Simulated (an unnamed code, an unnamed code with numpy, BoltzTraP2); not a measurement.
# Band extrema and thermoelectric coefficients of SiGe, part 2 of 2

How do electrons and holes move in SiGe? Find the band edges, their curvature and the transport coefficients against doping.

unnamed code; DFT PBEsol, scalar-relativistic, plane waves, PAW.

So far, gap on the ground-state mesh (eV): step 2 (a first look on a coarse mesh) 0.351; step 3 (relaxing cell and atoms, k-mesh 12×12×6, smearing width 0.02 eV) 0.347; step 4 (relaxing cell and atoms, k-mesh 12×12×6, occupations fixed) 0.348; step 8 (k-mesh 12×12×6, smearing width 0.01 eV, other band count) 0.348.

## Step 9: Boltzmann transport at constant relaxation time

The bands are interpolated by star functions and summed on a fine mesh. With rigid bands and one relaxation time τ, the Seebeck coefficient is free of τ and the conductivities scale with it.

This step: DFT PBEsol, scalar-relativistic, plane waves, PAW (unnamed code with numpy post-processing).

Numbers from this step:

```
hole density-of-states mass at 300 K     : 0.579 m_e, all valleys
electron density-of-states mass at 300 K : 2.12 m_e, all valleys; rough where light
gap used                                 : 0.3476 eV
```

Rigid bands, constant relaxation time; rows that the mesh does not resolve are left out; y agrees with x. Transport, by row, the first 40 of 48 rows:

```csv
T (K),"doping (cm^-3, + holes)",mu - E_VBM (eV),S x (uV/K),S z (uV/K),sigma/tau x (1/(Ω m s)),sigma/tau z (1/(Ω m s)),kappa_e/tau x (W/(m K s)),kappa_e/tau z (W/(m K s)),S² sigma/tau x (W/(m K² s)),S² sigma/tau z (W/(m K² s)),"R_H, B along z (cm³/C)",Lorenz number (1e-8 V²/K²),conductivity mass (m_e),minority/majority carriers,mean S with tau ~ 1/DOS (uV/K)
300,-1.00e21,0.5011,-67.3,-45,1.14e20,7.95e19,7.45e14,4.97e14,5.16e11,1.61e11,-0.0027,2.16,0.275,4.20e-11,-47.4
300,-3.00e20,0.4125,-133.5,-117.3,3.51e19,3.08e19,2.19e14,1.66e14,6.27e11,4.24e11,-0.00925,1.99,0.251,4.30e-9,-90.7
300,-1.00e20,0.3648,-210.5,-198,1.19e19,1.09e19,7.08e13,5.66e13,5.26e11,4.28e11,-0.028,1.91,0.244,8.20e-8,-158
300,-3.00e19,0.3263,-306.5,-294.6,3.58e18,3.36e18,2.09e13,1.72e13,3.36e11,2.91e11,-0.094,1.87,0.241,1.20e-6,-249
300,-1.00e19,0.2957,-398.8,-386.9,1.20e18,1.13e18,6.94e12,5.74e12,1.90e11,1.69e11,-0.283,1.86,0.24,1.20e-5,-339.5
300,-3.00e18,0.2638,-501.5,-489.7,3.59e17,3.40e17,2.10e12,1.74e12,9.03e10,8.14e10,-0.942,1.87,0.24,1.40e-4,-441
300,-1.00e18,0.2352,-594.6,-583.2,1.20e17,1.14e17,7.72e11,6.23e11,4.24e10,3.86e10,-2.81,2.04,0.24,0.0012,-528.1
300,-1.00e17,0.1783,-680.1,-704.1,1.42e16,1.32e16,7.54e11,4.80e11,6.59e9,6.53e9,-16.4,15.9,-,0.1,-272.8
300,1.00e17,0.1188,414.9,321.9,1.06e16,7.01e15,9.55e11,8.14e11,1.83e9,7.27e8,99.9,32.1,-,0.1,531.8
300,1.00e18,0.0613,423.7,413.9,8.41e16,5.18e16,5.77e11,3.97e11,1.51e10,8.87e9,15,2.35,0.385,0.0012,376.5
300,3.00e18,0.0313,332.8,324.8,2.52e17,1.54e17,1.44e12,9.20e11,2.79e10,1.63e10,4.98,1.93,0.385,1.30e-4,284.2
300,1.00e19,-0.0054,233.7,227.5,8.42e17,5.06e17,4.81e12,3.02e12,4.60e10,2.62e10,1.46,1.92,0.386,9.10e-6,187.1
300,3.00e19,-0.0489,150.3,148.7,2.53e18,1.48e18,1.50e13,9.34e12,5.71e10,3.26e10,0.461,2.01,0.388,5.70e-7,110.1
300,1.00e20,-0.1259,77.6,84.2,8.09e18,4.75e18,5.24e13,3.26e13,4.87e10,3.37e10,0.12,2.19,0.404,8.60e-9,49.9
300,3.00e20,-0.2537,39.5,49.2,2.09e19,1.41e19,1.49e14,1.05e14,3.27e10,3.41e10,0.0316,2.4,0.453,2.10e-11,18.4
300,1.00e21,-0.4924,25.3,29.2,5.62e19,5.20e19,4.12e14,3.68e14,3.61e10,4.43e10,0.00788,2.42,0.514,6.00e-16,10.5
600,-1.00e21,0.4898,-116.4,-89,1.12e20,7.20e19,1.29e15,7.86e14,1.51e12,5.71e11,-0.00272,1.9,0.286,2.50e-6,-88
600,-3.00e20,0.3811,-205.3,-177.9,3.44e19,2.61e19,3.74e14,2.38e14,1.45e12,8.26e11,-0.00915,1.73,0.268,6.90e-5,-161.1
600,-1.00e20,0.3105,-293.7,-267.7,1.16e19,9.20e18,1.27e14,8.16e13,9.97e11,6.59e11,-0.0275,1.73,0.262,8.10e-4,-240.6
600,-3.00e19,0.2437,-388.3,-364.4,3.53e18,2.85e18,5.19e13,3.27e13,5.32e11,3.79e11,-0.0881,2.29,0.258,0.0097,-303
600,-1.00e19,0.1892,-431.3,-419.2,1.32e18,1.06e18,5.35e13,3.24e13,2.46e11,1.87e11,-0.189,6.26,-,0.077,-191.7
600,-3.00e18,0.1473,-338.5,-361.8,7.14e17,5.50e17,8.06e13,5.00e13,8.18e10,7.20e10,-0.0434,17.8,-,0.38,78.9
600,-1.00e18,0.1308,-241.3,-284.1,6.16e17,4.59e17,9.09e13,5.81e13,3.59e10,3.70e10,0.223,23.7,-,0.72,169.7
600,-1.00e17,0.123,-184,-234.6,5.91e17,4.32e17,9.40e13,6.12e13,2.00e10,2.38e10,0.393,25.7,-,0.97,201.6
600,1.00e17,0.1212,-170.5,-222.6,5.87e17,4.27e17,9.44e13,6.18e13,1.71e10,2.11e10,0.433,26.1,-,0.97,207.8
600,1.00e18,0.1133,-108.2,-165.1,5.78e17,4.11e17,9.54e13,6.37e13,6.76e9,1.12e10,0.616,27.1,-,0.72,230.7
600,3.00e18,0.0965,22,-34.9,6.01e17,4.08e17,9.14e13,6.38e13,2.90e8,4.97e8,0.943,25.5,-,0.38,258.1
600,1.00e19,0.0518,216.6,197,9.56e17,5.97e17,6.12e13,4.60e13,4.48e10,2.32e10,0.952,11.2,-,0.072,247.3
600,3.00e19,-0.0115,216.5,222.2,2.43e18,1.48e18,4.41e13,3.24e13,1.14e11,7.32e10,0.404,3.17,0.403,0.0075,178.2
600,1.00e20,-0.1065,138.7,152.7,7.64e18,4.77e18,9.48e13,6.77e13,1.47e11,1.11e11,0.114,2.14,0.422,3.60e-4,96.5
600,3.00e20,-0.242,80.1,99.1,2.04e19,1.44e19,2.77e14,2.11e14,1.31e11,1.41e11,0.0315,2.31,0.46,8.80e-6,41.8
600,1.00e21,-0.4851,49.8,58.2,5.61e19,5.13e19,8.14e14,7.31e14,1.39e11,1.74e11,0.00794,2.4,0.517,2.40e-8,20.6
900,-1.00e21,0.4687,-151.4,-126.2,1.09e20,6.59e19,1.75e15,1.06e15,2.50e12,1.05e12,-0.00277,1.79,0.298,1.50e-4,-119.6
900,-3.00e20,0.3353,-245.9,-217.5,3.36e19,2.28e19,5.47e14,3.36e14,2.03e12,1.08e12,-0.0091,1.76,0.283,0.0028,-197.1
900,-1.00e20,0.2404,-322.6,-295.3,1.18e19,8.24e18,3.01e14,1.87e14,1.22e12,7.19e11,-0.0245,2.76,0.274,0.027,-214.4
900,-3.00e19,0.1591,-323.1,-304.1,4.85e18,3.40e18,3.84e14,2.44e14,5.06e11,3.15e11,-0.0339,8.58,-,0.21,-39.6
900,-1.00e19,0.119,-242.7,-232.7,3.53e18,2.45e18,4.77e14,3.08e14,2.08e11,1.33e11,0.00434,14.7,-,0.56,84.1
900,-3.00e18,0.1028,-189.7,-183.2,3.26e18,2.24e18,5.04e14,3.29e14,1.17e11,7.54e10,0.0358,16.9,-,0.84,121.1
900,-1.00e18,0.0981,-172.4,-166.8,3.21e18,2.20e18,5.10e14,3.34e14,9.53e10,6.13e10,0.0464,17.5,-,0.94,130
900,-1.00e17,0.0959,-164.3,-159.1,3.18e18,2.18e18,5.12e14,3.36e14,8.60e10,5.53e10,0.0513,17.7,-,0.99,133.7
```

Mean of the diagonal. Seebeck coefficient against p-type doping:

```csv
p-type doping (cm^-3),300 K (μV/K),600 K (μV/K),900 K (μV/K)
1.0e17,384,-188,-161
1.0e18,420,-127,-153
3.0e18,330,3,-134
1.0e19,232,210,-68.4
3.0e19,150,218,80.3
1.0e20,79.8,143,168
3.0e20,42.7,86.4,124
1.0e21,26.6,52.6,76.7
```

The density of states has structure finer than the step of the table below, so its rows give means over 0.1 eV, whole bins alone (the curve runs from -1.5 to 1.84 eV). Peaks (eV: height): 1.34: 2.78, 1.80: 2.43.

Table of density of states by energy, zero at the valence-band maximum; means over each step:

```csv
energy (eV),density of states (states/eV/cell)
-1.4,1.31
-1.3,1.13
-1.2,0.987
-1.1,0.858
-1.0,0.763
-0.9,0.652
-0.8,0.563
-0.7,0.483
-0.6,0.418
-0.5,0.353
-0.4,0.261
-0.3,0.195
-0.2,0.137
-0.1,0.0862
0.0,0.0196
0.1,0
0.2,0
0.3,0.0101
0.4,0.413
0.5,0.840
0.6,0.950
0.7,1.08
0.8,1.18
0.9,1.29
1.0,1.45
1.1,1.68
1.2,1.99
1.3,2.36
1.4,2.31
1.5,2.14
1.6,2.10
1.7,2.06
```

The hot, lightly doped rows show conduction by both carriers. Its onset is set by the gap, which a semilocal level does not get right.

Settings: bands on 18×18×10 points, 1429 star functions (5 a point), sums on 108×108×55; no shift of the gap.

The thermal density-of-states mass of electrons, 2.1 mₑ, differs from 1.1 mₑ from the curvature and the valley count: further valleys within a few kT add their states.

## Step 10: BoltzTraP2

BoltzTraP2 reads the same dense bands, as an independent check.

This step: DFT PBEsol, scalar-relativistic, plane waves, PAW; rigid bands, constant relaxation time (BoltzTraP2 26.3.1).

On the command line:

```sh
btp2 -vv -n 2 interpolate -m 5 -e -0.1 -E 0.1 boltztrap.boltztrap
btp2 -vv -n 2 integrate interpolation.bt2 300:1000:300
```

Elapsed: 5.3 s, on 2 threads of Intel Xeon at 2.60GHz (Ice Lake), shared host; peak memory 0.56 GiB; 6.1 s of CPU time.

Resolved: 1.6 or more steps of the interpolation mesh to the thermal or Fermi wavevector, and some 400 points in the thermal shell; interpolated between the rows of .condtens and .halltens to the stated doping; y agrees with x. Transport, by row:

```csv
T (K),"doping (cm^-3, + holes)",mu - E_VBM (eV),S x (uV/K),S z (uV/K),sigma/tau x (1/(Ω m s)),sigma/tau z (1/(Ω m s)),kappa_e/tau x (W/(m K s)),kappa_e/tau z (W/(m K s)),"R_H xyz, B along z (cm³/C)",resolved by the mesh
300,-1.00e21,0.5011,-67.6,-49,1.18e20,7.84e19,7.23e14,4.90e14,-0.00253,no
300,-3.00e20,0.4123,-132.3,-112.8,3.42e19,3.08e19,2.31e14,1.63e14,-0.00947,no
300,-1.00e20,0.3647,-205.9,-200.4,1.20e19,1.08e19,7.13e13,5.26e13,-0.0272,no
300,-3.00e19,0.3259,-307.2,-299.2,3.58e18,3.26e18,1.96e13,1.61e13,-0.0938,no
300,-1.00e19,0.2951,-402.3,-391.4,1.18e18,1.09e18,6.31e12,5.45e12,-0.289,no
300,-1.00e18,0.2346,-599.6,-587.3,1.17e17,1.09e17,6.99e11,6.06e11,-2.92,no
300,1.00e18,0.0632,459.5,408.7,6.81e16,5.11e16,4.94e11,4.15e11,13.7,no
300,1.00e19,-0.0044,266.1,224.9,7.53e17,5.02e17,3.58e12,3.11e12,1.37,no
300,3.00e19,-0.0488,161.7,148,2.67e18,1.47e18,1.13e13,9.53e12,0.446,no
300,1.00e20,-0.1255,61.5,84.8,7.56e18,4.76e18,6.02e13,3.24e13,0.126,no
300,3.00e20,-0.2534,31.3,49,2.13e19,1.40e19,1.51e14,1.03e14,0.0323,no
300,1.00e21,-0.4923,23.7,22.3,5.64e19,4.73e19,4.09e14,3.99e14,0.0078,yes
600,-1.00e21,0.4897,-115.8,-90.7,1.12e20,7.14e19,1.28e15,7.80e14,-0.00269,no
600,-3.00e20,0.381,-206,-178,3.43e19,2.58e19,3.74e14,2.38e14,-0.00914,no
600,-1.00e20,0.3103,-293.9,-268,1.15e19,9.10e18,1.28e14,8.12e13,-0.0274,no
600,-3.00e19,0.2435,-388.4,-364.7,3.52e18,2.82e18,5.20e13,3.26e13,-0.088,no
600,-1.00e19,0.189,-430.8,-418.1,1.32e18,1.05e18,5.35e13,3.27e13,-0.19,no
600,-1.00e18,0.1333,-257,-292.3,6.30e17,4.70e17,8.92e13,5.69e13,0.109,no
600,1.00e18,0.1137,-111.6,-163.6,5.77e17,4.12e17,9.55e13,6.36e13,0.568,no
600,1.00e19,0.0523,216.1,194.3,9.50e17,5.99e17,6.14e13,4.60e13,0.93,yes
600,3.00e19,-0.0111,215.9,221.7,2.44e18,1.48e18,4.36e13,3.27e13,0.405,yes
600,1.00e20,-0.1062,137.5,152.6,7.58e18,4.78e18,9.79e13,6.79e13,0.116,no
600,3.00e20,-0.2419,79.6,100.3,2.05e19,1.44e19,2.74e14,2.13e14,0.0315,yes
600,1.00e21,-0.4851,49.7,54.3,5.60e19,5.02e19,8.13e14,7.56e14,0.00796,yes
900,-1.00e21,0.4687,-151.1,-127,1.09e20,6.55e19,1.75e15,1.06e15,-0.00277,no
900,-3.00e20,0.3351,-245.9,-218.2,3.36e19,2.26e19,5.46e14,3.36e14,-0.00908,yes
900,-1.00e20,0.2403,-322.5,-295.6,1.18e19,8.17e18,3.01e14,1.88e14,-0.0245,yes
900,-3.00e19,0.1592,-322.4,-302.8,4.87e18,3.39e18,3.84e14,2.44e14,-0.0334,yes
900,-1.00e19,0.1199,-244.3,-232.7,3.57e18,2.46e18,4.74e14,3.07e14,0.00335,no
900,-1.00e18,0.0982,-172.4,-165,3.22e18,2.20e18,5.10e14,3.34e14,0.0459,no
900,1.00e18,0.0934,-154.3,-147.4,3.18e18,2.17e18,5.13e14,3.38e14,0.057,no
900,1.00e19,0.0713,-68.4,-63.2,3.10e18,2.09e18,5.16e14,3.45e14,0.107,no
900,3.00e19,0.0273,76.6,85.9,3.56e18,2.37e18,4.43e14,3.05e14,0.166,yes
900,1.00e20,-0.0747,161.1,182,7.52e18,5.07e18,2.77e14,2.04e14,0.0994,yes
900,3.00e20,-0.2217,116.7,140.2,1.98e19,1.47e19,4.16e14,3.30e14,0.0312,yes
900,1.00e21,-0.4729,72.9,83.6,5.57e19,5.07e19,1.18e15,1.08e15,0.00807,yes
```

Where its mesh resolves the carriers it lies within 4 µV/K of the own sums, in the mean over directions.

## Step 11: What came out

* gap: 0.348 eV, indirect
* valence-band maximum: Γ
* conduction-band minimum: M
* electron masses (mₑ): 0.108, 1.16, 1.17
* electron valleys: 3
* hole masses along [100], from the top branch down (mₑ): 0.527, 0.0718
* hole masses along [001], from the top branch down (mₑ): 0.513, 0.513
* Seebeck coefficient at 300 K, n-type 1e19 cm⁻³ (x, y, z): -399, -399, -387 µV/K
* Seebeck coefficient at 300 K, p-type 1e19 cm⁻³ (x, y, z): 234, 234, 228 µV/K

SiGe has an indirect gap of 0.35 eV at this level, from Γ to M, with conductivity masses of 0.27 mₑ (from the curvature) for electrons and 0.39 mₑ (thermal average) for holes. The conduction valley is strongly anisotropic: its heaviest mass is 11 times its lightest. A second conduction valley lies only 0.019 eV higher, about kT at 300 K or less and within the error of the functional, so it shares the electrons and the place of the minimum is not settled. The valence top is 2-fold degenerate, so holes have several branches whose masses depend on direction. At 1e20 cm⁻³ and 300 K the power factor over τ is larger for electrons, by a factor of 11; equal relaxation times are assumed, which favours heavy bands. At low doping and high temperature, carriers excited across this gap cut the Seebeck coefficient and raise the Lorenz number. BoltzTraP2 and the finer own interpolation differ by 0 µV/K in the median over 12 shared points, 3 at most. The order of the valleys is fragile: by their volume potentials in PBEsol the k = (0, 0.41, 0.35) valley drops below the M valley at a volume change of about +1.3 %. Semilocal functionals usually give gaps that are too small, and light masses that are too light along with them. Spin–orbit coupling is left out, which can shift and split bands of the heavier elements.

[Launcher and loader lines and one remark on files are left out of these logs.]

[Logs are printed without paths, hosts, clocks, repeated set-up lines and the standing remarks that a program may print on its own settings, such as how far it seeks lower states.]

[Hosts, paths, dates, database ids (printed as entryN), source tags and the programs' standing remarks are cut or masked in the printed files.]
